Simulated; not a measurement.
Planning a GW calculation on SiO2 (Ima2).

```yaml
crystal:
  lattice:
    - [-5.10850, 3.97895, 2.47825]
    - [5.10850, -3.97895, 2.47825]
    - [5.10850, 3.97895, -2.47825]
  atoms:
    - { symbol: Si, position: [0.85660, 0.60183, 0.45843] }
    - { symbol: Si, position: [0.14340, 0.39817, 0.54157] }
    - { symbol: Si, position: [0.85660, 0.89817, 0.75477] }
    - { symbol: Si, position: [0.14340, 0.10183, 0.24523] }
    - { symbol: O, position: [0.87536, 0.76410, 0.26992] }
    - { symbol: O, position: [0.49418, 0.60544, 0.73008] }
    - { symbol: O, position: [0.87536, 0.10544, 0.61126] }
    - { symbol: O, position: [0.49418, 0.26410, 0.38874] }
    - { symbol: O, position: [0.96610, 0.79157, 0.67453] }
    - { symbol: O, position: [0.11704, 0.29157, 0.32547] }
    - { symbol: O, position: [0.09431, 0.59431, 0.50000] }
    - { symbol: O, position: [0.09431, 0.09431, 0.00000] }
```

The cell and positions come from the Crystallography Open Database and are kept as given unless a step says otherwise.

Runs so far (start LDA, PAW set soft_1 files, 4×4×4 mesh). Times are wall times on 1 × NVIDIA H100 80GB HBM3 (shared by 6 runs) with 3 threads of AMD EPYC 7R13 (Zen 3), shared host, good to a factor of about two.

```tsv
bands summed	cutoff (eV)	gap on the mesh (eV)	time
198	51	8.601	41 s
503	102	8.716	66 s
```

**Question.** What should the next rung give, with 1046 bands and screening to 170 eV, and where is the limit?

The error falls about as one over the bands when the cutoff rises with them. A line through the two highest rungs given predicts 8.755 eV; the run gave 8.927 eV, a miss of 0.172 eV, so the law fails here: the steps don't follow it yet. The two highest rungs put the limit near 9.123 eV, the pair below near 8.791 eV; neither can be trusted until a further rung is run.

Gaps are over the mesh's points; an edge off the mesh would be missed. Limits: not at the basis limit.

[Paths, hosts, dates, memory and timing lines, banners, echoed tables and standing remarks are left out of the program output.]

[Logs are printed without paths, hosts, clocks, repeated set-up lines and the standing remarks that a program may print on its own settings, such as how far it seeks lower states.]

[Runs of the session that timed out or met a known fault of the program may be left out.]

[Cells called generated may have been cut or substituted from an entry of the Crystallography Open Database or the Materials Project.]

[Hosts, paths, dates, database ids (printed as entryN), source tags and the programs' standing remarks are cut or masked in the printed files.]
